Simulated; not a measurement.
**The vacancy V_F in KZnF3 (Pm-3m) at charge +1**

Aim: the structure, spin and electronic states of V_F in KZnF3 (Pm-3m) with charge +1. The model is a cell of 40 host atoms with 1 F taken out.

Program: an electronic-structure code. Level of theory: plane-wave PAW DFT, r2SCAN; relaxation and single points of a defect supercell at fixed charge in a uniform background. Results are calculated unless marked as measured.

**1. The starting structure**

The cell holds 39 atoms: 8 K, 8 Zn and 23 F. Cell: a = 8.094 Å, b = 8.094 Å, c = 8.094 Å, α = 90.0°, β = 90.0°, γ = 90.0°. It derives from KZnF3 (space group Pm-3m). Nearest the centre at fractional (0.250, 0.500, 0.250): Zn2 at 2.02 Å, Zn12 at 2.02 Å, F13 at 2.86 Å, F3 at 2.86 Å, F10 at 2.86 Å, K11 at 2.86 Å, F5 at 2.86 Å, K15 at 2.86 Å. The cell carries charge +1.

Structure file:

```xyz
39
Lattice="8.0936 0.0000 0.0000 0.0000 8.0936 0.0000 0.0000 0.0000 8.0936" Properties=species:S:1:pos:R:3 pbc="T T T"
K     0.0000    0.0000    0.0000
Zn    2.0234    2.0234    2.0234
F     0.0000    2.0234    2.0234
F     2.0234    0.0000    2.0234
F     2.0234    2.0234    0.0000
K     0.0000    0.0000    4.0468
Zn    2.0234    2.0234    6.0702
F     0.0000    2.0234    6.0702
F     2.0234    0.0000    6.0702
F     2.0234    2.0234    4.0468
K     0.0000    4.0468    0.0000
Zn    2.0234    6.0702    2.0234
F     0.0000    6.0702    2.0234
F     2.0234    6.0702    0.0000
K     0.0000    4.0468    4.0468
Zn    2.0234    6.0702    6.0702
F     0.0000    6.0702    6.0702
F     2.0234    4.0468    6.0702
F     2.0234    6.0702    4.0468
K     4.0468    0.0000    0.0000
Zn    6.0702    2.0234    2.0234
F     4.0468    2.0234    2.0234
F     6.0702    0.0000    2.0234
F     6.0702    2.0234    0.0000
K     4.0468    0.0000    4.0468
Zn    6.0702    2.0234    6.0702
F     4.0468    2.0234    6.0702
F     6.0702    0.0000    6.0702
F     6.0702    2.0234    4.0468
K     4.0468    4.0468    0.0000
Zn    6.0702    6.0702    2.0234
F     4.0468    6.0702    2.0234
F     6.0702    4.0468    2.0234
F     6.0702    6.0702    0.0000
K     4.0468    4.0468    4.0468
Zn    6.0702    6.0702    6.0702
F     4.0468    6.0702    6.0702
F     6.0702    4.0468    6.0702
F     6.0702    6.0702    4.0468
```

Known beforehand: the electronic dielectric constant, 2.43, and the static one, 9.81, computed on the host (DFPT, PBEsol).

The cell's shortest repeat is 8.1 Å.

**2. Geometry, r2SCAN**

Each atom starts 0.05 Å or so off its site in a random direction: a symmetric start keeps its symmetry, and would miss off-centre moves and Jahn–Teller distortions. Forces are taken at the zone centre alone. The cell holds 1 electron fewer than the neutral one, with a uniform background that keeps it neutral on the whole.

The input, qp1.relax/input.yaml:

```yaml
crystal:
  lattice:
    - [4.04680842, 0.0, 0.0]
    - [0.0, 4.04680842, 0.0]
    - [0.0, 0.0, 4.04680842]
  atoms:
    - { symbol: K, position: [0.0, 0.0, 0.0] }
    - { symbol: Zn, position: [0.5, 0.5, 0.5] }
    - { symbol: F, position: [0.0, 0.5, 0.5] }
    - { symbol: F, position: [0.5, 0.0, 0.5] }
    - { symbol: F, position: [0.5, 0.5, 0.0] }
  supercell: [2, 2, 2]
  defects: [{ vacancy: 13 }]
total_charge: 1
basis:
  ecutwfc: 500
  xc_grid: 2
hamiltonian:
  xc: r2scan
kpoints:
  mp_grid: { grid: [1, 1, 1] }
scf:
  occupations: { method: fixed }
  max_iter: 100
output:
  forces: true
  charged_corrections: { epsilon: 2.43, static_epsilon: 9.81 }
relax:
  f_tol: 0.02
  max_steps: 80
  random_displacement: { amplitude: 0.05, seed: 4533 }
checkpoint:
  write: "../qp1.relax.run"
  compress: false
  write_wavefunctions: true
  write_every: 100000
```

The run is started by

```
$ dft run input.yaml --threads 4 --pin off --max-ram 6594MiB --backend cpu --events-out ev --progress --plain --runs-dir out
```

Numbers of over 12 decimals in the logs are rounded to 6 here.

Output:

```text
[... repeated set-up lines and file paths are left out, and long positions are rounded to six places ...]
Engine: dft, aarch64-unknown-linux-gnu
Pseudopotentials: kind: paw
Pseudopotential: K, paw, valence charge 9, recommended cutoff 500 eV (meta_gga), K.paw
Pseudopotential: Zn, paw, valence charge 12, recommended cutoff 500 eV (meta_gga), Zn.paw
Pseudopotential: F, paw, valence charge 7, recommended cutoff 500 eV (meta_gga), F.paw
Functional definition: r2SCAN
  parameter k0 = 0.174
  parameter k1 = 0.065
  parameter a1 = 4.9479
  exchange = r2scan_x(k0 = k0, k1 = k1, a1 = a1)
  correlation = r2scan_c
Crystal: 39 atoms, lattice volume = 530.186 Å³
Basis set: ecut = 500 eV, 13397 PW (Γ), exchange–correlation on 120×120×120 points (8 copies of the dense FFT grid, shifted against one another)
Bands: 203, of which v1, the nominal top of the filled ones, is band 164 counted from 1 (163 counted from 0)
Symmetry: 1 space group operations
k-points: 1
Non-local potential: K, projectors of the file, l = 0: 3, l = 1: 2, l = 2: 2
Non-local potential: Zn, projectors of the file, l = 0: 2, l = 1: 2, l = 2: 3, l = 3: 1
Non-local potential: F, projectors of the file, l = 0: 2, l = 1: 2, l = 2: 1
PAW form: soft (Blöchl's): semilocal exchange-correlation on the pseudo side does not see the compensation charge
PAW frozen core: K, regenerated for the run's functional (the file was generated under x = pbe(κ = 0.804, μ = 0.219515), c = pbe(β = 0.066725))
PAW frozen core: Zn, regenerated for the run's functional (the file was generated under x = pbe(κ = 0.804, μ = 0.219515), c = pbe(β = 0.066725))
PAW frozen core: F, regenerated for the run's functional (the file was generated under x = pbe(κ = 0.804, μ = 0.219515), c = pbe(β = 0.066725))
PAW one-centre angular grid: K, 302 points (default); XC on 160 Gauss nodes
PAW one-centre angular grid: Zn, 590 points (default); XC on 261 of its mesh's 2673 points in the sphere
PAW one-centre angular grid: F, 302 points (default); XC on 160 Gauss nodes
Initial density: superposition of atomic densities (neutral atoms scaled as one to the charged cell's electrons: chi_scale 0, normalization atom), corrected by the library's trained network
Initial wavefunctions: pseudopotential atomic-orbital guess
Functional: x = r2scan, c = r2scan; τ floored in thin density (d = 2e-4 eV/Å³)
SCF iter   1: F=—  HF=-57617.328393 eV  |F-HF|=—  |Δ(HF+E_count)|=         —  Δρ=2.31e-2  dr2=2.14e0  dr2_τ=7.24e-1  ethr=1.77e-3  ⟨swp⟩=4.0  Hψ=617  notcnv=0  defer=36
preconditioner: auto → Resta (q_TF=auto, 2.518 Å⁻¹)  ε∞=3.5  [insulator: Δε(μ)=3.967 eV  Ē_g=18.587 eV  n_scr=146 (ndim 8)  ℏωp=29.2 eV  f_vac=0.055  ε∞_Penn≈3.5]
SCF iter   2: F=—  HF=-57617.105358 eV  |F-HF|=—  |Δ(HF+E_count)|=   2.23e-1  Δρ=5.52e-3  dr2=2.58e-1  dr2_τ=1.87e-2  ethr=6.53e-4  ⟨swp⟩=2.0  Hψ=330  notcnv=0  defer=36
SCF iter   3: F=—  HF=-57617.074976 eV  |F-HF|=—  |Δ(HF+E_count)|=   3.04e-2  Δρ=4.00e-3  dr2=1.10e-1  dr2_τ=1.96e-3  ethr=7.87e-5  ⟨swp⟩=2.0  Hψ=279  notcnv=0  defer=37
SCF iter   4: F=—  HF=-57617.059146 eV  |F-HF|=—  |Δ(HF+E_count)|=   1.58e-2  Δρ=1.38e-3  dr2=1.43e-2  dr2_τ=5.77e-4  ethr=3.35e-5  ⟨swp⟩=2.0  Hψ=328  notcnv=0  defer=37
SCF iter   5: F=—  HF=-57617.058998 eV  |F-HF|=—  |Δ(HF+E_count)|=   1.48e-4  Δρ=6.36e-4  dr2=2.84e-3  dr2_τ=8.97e-5  ethr=4.36e-6  ⟨swp⟩=3.0  Hψ=304  notcnv=0  defer=37
SCF iter   6: F=—  HF=-57617.059515 eV  |F-HF|=—  |Δ(HF+E_count)|=   5.17e-4  Δρ=2.00e-4  dr2=1.47e-4  dr2_τ=6.90e-6  ethr=8.67e-7  ⟨swp⟩=2.0  Hψ=303  notcnv=0  defer=37
SCF iter   7: F=—  HF=-57617.059536 eV  |F-HF|=—  |Δ(HF+E_count)|=   2.09e-5  Δρ=1.08e-4  dr2=4.40e-5  dr2_τ=2.13e-6  ethr=4.49e-8  ⟨swp⟩=2.0  Hψ=323  notcnv=0  defer=37
SCF iter   8: F=-57617.059532 eV  HF=-57617.059533 eV  |F-HF|=1.30e-6  |Δ(HF+E_count)|=   3.10e-6  Δρ=3.41e-5  dr2=5.43e-6  dr2_τ=3.46e-7  ethr=3.05e-9  ⟨swp⟩=3.0  Hψ=802  notcnv=0
SCF 1 converged in 8 iterations: F = -57617.059532 eV  dr2 = 5.43e-6
  greatest PAW one-centre occupation: 0.994 electrons in one spin orbital (limit 2), on the Zn atom at site 1 (counted from 0), in its partial waves of l = 2
relax step   1: F+E_penalty+E_count = -57617.05953169 eV  Δ(F+E_penalty+E_count) = +0.000e0 eV  max|allowed force component| = 1.440e0 eV/Å  Δτ_max = 0.0000 Å  (8 SCF iters, dr2 threshold 1.00e-5 eV, accepted)
[... the SCF cycles and remarks between the steps are left out from here to the last step ...]
relax step   2: F+E_penalty+E_count = -57617.67298764 eV  Δ(F+E_penalty+E_count) = -6.135e-1 eV  max|allowed force component| = 7.846e-1 eV/Å  Δτ_max = 0.1946 Å  (7 SCF iters, dr2 threshold 1.00e-4 eV, accepted)
relax step   3: F+E_penalty+E_count = -57617.93586853 eV  Δ(F+E_penalty+E_count) = -2.629e-1 eV  max|allowed force component| = 8.719e-2 eV/Å  Δτ_max = 0.1138 Å  (7 SCF iters, dr2 threshold 3.85e-5 eV, accepted)
relax step   4: F+E_penalty+E_count = -57617.94153267 eV  Δ(F+E_penalty+E_count) = -5.664e-3 eV  max|allowed force component| = 5.299e-3 eV/Å  Δτ_max = 0.0197 Å  (7 SCF iters, dr2 threshold 4.75e-7 eV, accepted)
iter 1 solved again at ethr=1.40e-10 eV; its pass at ethr=3.10e-3 eV (dr2=4.58e-7 eV) is discarded
SCF iter   1: F=—  HF=-57617.941533 eV  |F-HF|=—  |Δ(HF+E_count)|=         —  Δρ=1.03e-5  dr2=4.58e-7  dr2_τ=3.74e-8  ethr=1.40e-10  ⟨swp⟩=1.0  Hψ=503  notcnv=0  defer=35
SCF iter   2: F=—  HF=-57617.941533 eV  |F-HF|=—  |Δ(HF+E_count)|=   1.06e-7  Δρ=5.01e-6  dr2=1.50e-7  dr2_τ=1.03e-8  ethr=1.40e-10  ⟨swp⟩=2.0  Hψ=312  notcnv=0  defer=35
SCF iter   3: F=-57617.941533 eV  HF=-57617.941533 eV  |F-HF|=1.34e-8  |Δ(HF+E_count)|=   8.07e-8  Δρ=2.87e-6  dr2=3.78e-8  dr2_τ=2.73e-9  ethr=3.05e-11  ⟨swp⟩=5.0  Hψ=646  notcnv=0
SCF 5 converged in 3 iterations: F = -57617.941533 eV  dr2 = 3.78e-8
relax step   5: F+E_penalty+E_count = -57617.94153279 eV  Δ(F+E_penalty+E_count) = -1.178e-7 eV  max|allowed force component| = 5.503e-3 eV/Å  Δτ_max = 0.0000 Å  (3 SCF iters, accepted)
NSCF: frozen V_eff on 1 k-points
the band table was solved once a step of the walk had ended and its energy, with any forces and stress, was formed, with the checks that follow a solve (911 applications of the Hamiltonian). They found nothing against the state; [...]
iter 1 solved again at ethr=1.15e-11 eV; its pass at ethr=3.10e-3 eV (dr2=3.78e-8 eV) is discarded
SCF iter   1: F=—  HF=-57617.941533 eV  |F-HF|=—  |Δ(HF+E_count)|=         —  Δρ=2.87e-6  dr2=3.78e-8  dr2_τ=2.73e-9  ethr=1.15e-11  ⟨swp⟩=1.0  Hψ=566  notcnv=0
SCF iter   2: F=-57617.941533 eV  HF=-57617.941533 eV  |F-HF|=1.12e-9  |Δ(HF+E_count)|=   2.04e-9  Δρ=1.16e-6  dr2=1.13e-8  dr2_τ=5.91e-10  ethr=1.15e-11  ⟨swp⟩=4.0  Hψ=633  notcnv=0
SCF 6 converged in 2 iterations: F = -57617.941533 eV  dr2 = 1.13e-8
NSCF: frozen V_eff on 1 k-points
the band table was solved once a step of the walk had ended and its energy, with any forces and stress, was formed, with the checks that follow a solve (649 applications of the Hamiltonian). They found nothing against the state; [...]
SCF converged after 2 iterations
Free energy (F): -57617.941533 eV
Harris-Foulkes:  -57617.941533 eV  (|F-HF|=1.12e-9)
Internal energy: -57617.941533 eV  (E = F + TS)
E sigma→0 (E₀):  -57617.941533 eV
Fermi energy:    3.673726 eV
--- Per-component energies (eV) ---
  E_band       = -1465.255250
  E_kinetic    = 7861.972154
  E_local      = -32453.403599  (includes V_loc(G=0)·N_el)
  E_nonlocal   = 6799.078077
  E_hartree    = 12897.030758
  E_xc         = -3872.834428
  E_vxc        = -4572.037427  (∫ρ·V_xc dr)
  E_paw        = -25844.179480  (= ΣΔE_a)
  E_vpaw       = -5200.953412  (= ΣTr[D̂ρ^β])
  E_aug_tail   = 0.024082  (compensation charges beyond the density's cutoff)
  E_vtau       = 306.003191  (kinetic-family band-sum trace: ∫τ·v_τ [+ j·A + Jᵃ·Aᵃ] dr)
  E_ewald      = -23001.876660
  E_core_change = -3.752436  (= ΣΔE_core)
  E_smearing   = -0.000000  (= −TS)
  E_closure    = -0.000000  (closes the sum)
  E_deformation_potential = 13.483603  (in the stress; not in F)
  Σ components = -57617.941533   (vs F -57617.941533, Δ=0.00e0)
--- Forces (eV/Å), atoms counted from 1 ---
  atom   1  K     -0.00154987    -0.00017925    -0.00221653
  atom   2  Zn    -0.00022660     0.00085151     0.00082458
  atom   3  F     -0.00117136     0.00059630     0.00095430
  atom   4  F      0.00285423    -0.00274482     0.00194295
  atom   5  F      0.00036320     0.00041995     0.00069094
  atom   6  K     -0.00329193     0.00117824     0.00104667
  atom   7  Zn    -0.00221529     0.00204388    -0.00373958
  atom   8  F     -0.00046572    -0.00033268     0.00185880
  atom   9  F     -0.00004378     0.00072396     0.00002340
  atom  10  F      0.00078251     0.00124227    -0.00040611
  atom  11  K      0.00030114    -0.00019836     0.00003642
  atom  12  Zn    -0.00008204    -0.00551443     0.00062570
  atom  13  F      0.00107154    -0.00070438    -0.00087661
  atom  14  F      0.00006887     0.00042866    -0.00183548
  atom  15  K     -0.00042786     0.00017301     0.00141218
  atom  16  Zn    -0.00006078    -0.00368568    -0.00068555
  atom  17  F      0.00103161     0.00150769     0.00100988
  atom  18  F     -0.00032877     0.00102125    -0.00020321
  atom  19  F      0.00042292     0.00000599     0.00079308
  atom  20  K      0.00112828     0.00022981    -0.00299586
  atom  21  Zn    -0.00286542     0.00250622     0.00235011
  atom  22  F      0.00235895     0.00133613    -0.00155337
  atom  23  F     -0.00088655    -0.00259133     0.00126144
  atom  24  F      0.00013187    -0.00006160    -0.00268749
  atom  25  K      0.00150088     0.00163955     0.00138302
  atom  26  Zn     0.00033179     0.00275876     0.00061089
  atom  27  F     -0.00206111    -0.00073961     0.00088661
  atom  28  F     -0.00058520    -0.00174134     0.00180372
  atom  29  F      0.00074258     0.00004224    -0.00135237
  atom  30  K      0.00152518    -0.00065985    -0.00044213
  atom  31  Zn     0.00040872    -0.00494598     0.00110909
  atom  32  F     -0.00034454    -0.00125800    -0.00000774
  atom  33  F      0.00060916     0.00275549     0.00027106
  atom  34  F     -0.00026703     0.00158372     0.00018513
  atom  35  K      0.00117369    -0.00174239     0.00012206
  atom  36  Zn     0.00026662    -0.00439379     0.00204150
  atom  37  F     -0.00168002     0.00242579     0.00076839
  atom  38  F     -0.00083842     0.00219454    -0.00101732
  atom  39  F     -0.00085668     0.00087596     0.00173184
  max |Σ_I F_I| component: 5.72e-3 eV/Å
--- Charged-cell corrections in eV (Makov–Payne, q = +1.000 e, ε = 9.810) ---
  F (periodic)     = -57617.941533  (uncorrected; the corrections below are reported, never added to it)
  E_corr1          = +0.257285  (monopole, q²α_M/2εL)
  F Makov-Payne    = -57617.684247  (F + E_corr1; no measured alignment; for a localised charge, not one spread in a band: unchecked)
  no potential alignment in this run, which stands beside a crystal: run the host's input off dft write-host-input, and read the two finished runs by dft place-levels (neither reads a slab, a wire or a sheet, whose cell leaves a vacuum)
--- Band table (eV) ---
  k-point 0: bands = ["-24.3837", "-24.3636", "-24.3633", "-24.3498", [... 195 left out ...] "15.5887", "15.7057", "15.7234", "15.7235"]
--- Relaxed structure (5 steps of the walk, 5 accepted, 0 SCFs on fresh bases) ---
  F+E_penalty+E_count = -57617.94153279 eV   max|allowed force component| = 5.503e-3 eV/Å
  atoms:
    - { symbol: K, position: [-0.004681, -8.001109591065326e-5, -0.003539] }
    - { symbol: Zn, position: [0.249627, 0.239339, 0.250776] }
    - { symbol: F, position: [0.007066, 0.268127, 0.250788] }
    - { symbol: F, position: [0.248562, 2.5342778036047134e-5, 0.250167] }
    - { symbol: F, position: [0.249782, 0.267675, 0.008089] }
    - { symbol: K, position: [-0.004542, -0.000154, 0.505251] }
    - { symbol: Zn, position: [0.249739, 0.251959, 0.750890] }
    - { symbol: F, position: [0.001156, 0.247555, 0.750841] }
    - { symbol: F, position: [0.249775, -0.000247, 0.751013] }
    - { symbol: F, position: [0.249619, 0.267009, 0.493540] }
    - { symbol: K, position: [-0.009547, 0.499908, -0.008378] }
    - { symbol: Zn, position: [0.249588, 0.760726, 0.250746] }
    - { symbol: F, position: [0.006928, 0.732046, 0.250900] }
    - { symbol: F, position: [0.249700, 0.731945, 0.008193] }
    - { symbol: K, position: [-0.009452, 0.499855, 0.509964] }
    - { symbol: Zn, position: [0.249674, 0.747698, 0.750830] }
    - { symbol: F, position: [0.001098, 0.752060, 0.750793] }
    - { symbol: F, position: [0.249695, 0.499857, 0.750521] }
    - { symbol: F, position: [0.249688, 0.732561, 0.493394] }
    - { symbol: K, position: [0.504057, -0.000105, -0.003369] }
    - { symbol: Zn, position: [0.749804, 0.252092, 0.250949] }
    - { symbol: F, position: [0.492300, 0.266972, 0.251045] }
    - { symbol: F, position: [0.750150, 2.5567440023742684e-5, 0.250799] }
    - { symbol: F, position: [0.749659, 0.247668, 0.002378] }
    - { symbol: K, position: [0.504038, -0.000153, 0.505119] }
    - { symbol: Zn, position: [0.749710, 0.248476, 0.750891] }
    - { symbol: F, position: [0.498302, 0.247666, 0.750818] }
    - { symbol: F, position: [0.749649, -0.000117, 0.750850] }
    - { symbol: F, position: [0.749734, 0.247640, 0.499496] }
    - { symbol: K, position: [0.508847, 0.499916, -0.008250] }
    - { symbol: Zn, position: [0.749743, 0.747875, 0.250890] }
    - { symbol: F, position: [0.492393, 0.733194, 0.250890] }
    - { symbol: F, position: [0.749140, 0.499927, 0.250874] }
    - { symbol: F, position: [0.749700, 0.752078, 0.002281] }
    - { symbol: K, position: [0.508775, 0.499945, 0.509999] }
    - { symbol: Zn, position: [0.749682, 0.751258, 0.750822] }
    - { symbol: F, position: [0.498281, 0.751931, 0.750805] }
    - { symbol: F, position: [0.749755, 0.499817, 0.750840] }
    - { symbol: F, position: [0.749730, 0.752128, 0.499437] }
```

It took 26 s on 4 threads of Arm Neoverse V2, shared host; peak memory 0.85 GiB; 98 s of CPU time.

Relaxation path:

```csv
step,energy less that of the first step (eV),largest force component (eV/Å)
1,0.0000,1.4396
2,-0.6135,0.7846
3,-0.8763,0.0872
4,-0.8820,0.0053
5,-0.8820,0.0055
```

The atoms that moved most (Å, from the sites as typed, ahead of the random displacement, the mean shift of all atoms taken out):

```csv
atom,dx,dy,dz,length
F3,0.060,0.148,0.000,0.159
F14,0.000,-0.145,0.060,0.157
F13,0.059,-0.145,0.001,0.156
F5,0.001,0.144,0.059,0.155
F19,0.000,-0.140,-0.060,0.153
F10,0.000,0.138,-0.059,0.151
F22,-0.060,0.138,0.002,0.150
F32,-0.059,-0.135,0.000,0.147
```

The relaxed structure:

```xyz
39
Lattice="8.0936 0.0000 0.0000 0.0000 8.0936 0.0000 0.0000 0.0000 8.0936" Properties=species:S:1:pos:R:3 pbc="T T T"
K    -0.0379   -0.0006   -0.0286
Zn    2.0204    1.9371    2.0297
F     0.0572    2.1701    2.0298
F     2.0118    0.0002    2.0248
F     2.0216    2.1665    0.0655
K    -0.0368   -0.0012    4.0893
Zn    2.0213    2.0393    6.0774
F     0.0094    2.0036    6.0770
F     2.0216   -0.0020    6.0784
F     2.0203    2.1611    3.9945
K    -0.0773    4.0461   -0.0678
Zn    2.0201    6.1570    2.0294
F     0.0561    5.9249    2.0307
F     2.0210    5.9241    0.0663
K    -0.0765    4.0456    4.1275
Zn    2.0208    6.0516    6.0769
F     0.0089    6.0869    6.0766
F     2.0209    4.0456    6.0744
F     2.0209    5.9291    3.9933
K     4.0796   -0.0008   -0.0273
Zn    6.0686    2.0403    2.0311
F     3.9845    2.1608    2.0319
F     6.0714    0.0002    2.0299
F     6.0675    2.0045    0.0192
K     4.0795   -0.0012    4.0882
Zn    6.0679    2.0111    6.0774
F     4.0331    2.0045    6.0768
F     6.0674   -0.0009    6.0771
F     6.0681    2.0043    4.0427
K     4.1184    4.0461   -0.0668
Zn    6.0681    6.0530    2.0306
F     3.9852    5.9342    2.0306
F     6.0633    4.0462    2.0305
F     6.0678    6.0870    0.0185
K     4.1178    4.0464    4.1277
Zn    6.0676    6.0804    6.0769
F     4.0329    6.0858    6.0767
F     6.0682    4.0453    6.0770
F     6.0680    6.0874    4.0423
```

The largest force component ends at 0.0055 eV/Å, within the tolerance of 0.02 eV/Å. The energy fell by 0.88 eV, counted from the randomly displaced start.

Neighbours of the ideal centre at the end:

```csv
atom,distance (Å)
Zn2,2.110
Zn12,2.110
F14,2.712
F5,2.715
F3,2.718
F13,2.720
F22,2.721
F32,2.722
F19,2.725
F10,2.728
```

[end of part 1 of 2]

[Logs are printed without paths, hosts, clocks, repeated set-up lines and the standing remarks that a program may print on its own settings, such as how far it seeks lower states.]

[Hosts, paths, dates, database ids (printed as entryN), source tags and the programs' standing remarks are cut or masked in the printed files.]

[A defect's name tells the site on which it was built; relaxed atoms can leave that site.]

[For some hosts the program warned that the k-mesh of the response run may be too coarse for force constants and the static dielectric constant; such warnings are not shown here.]
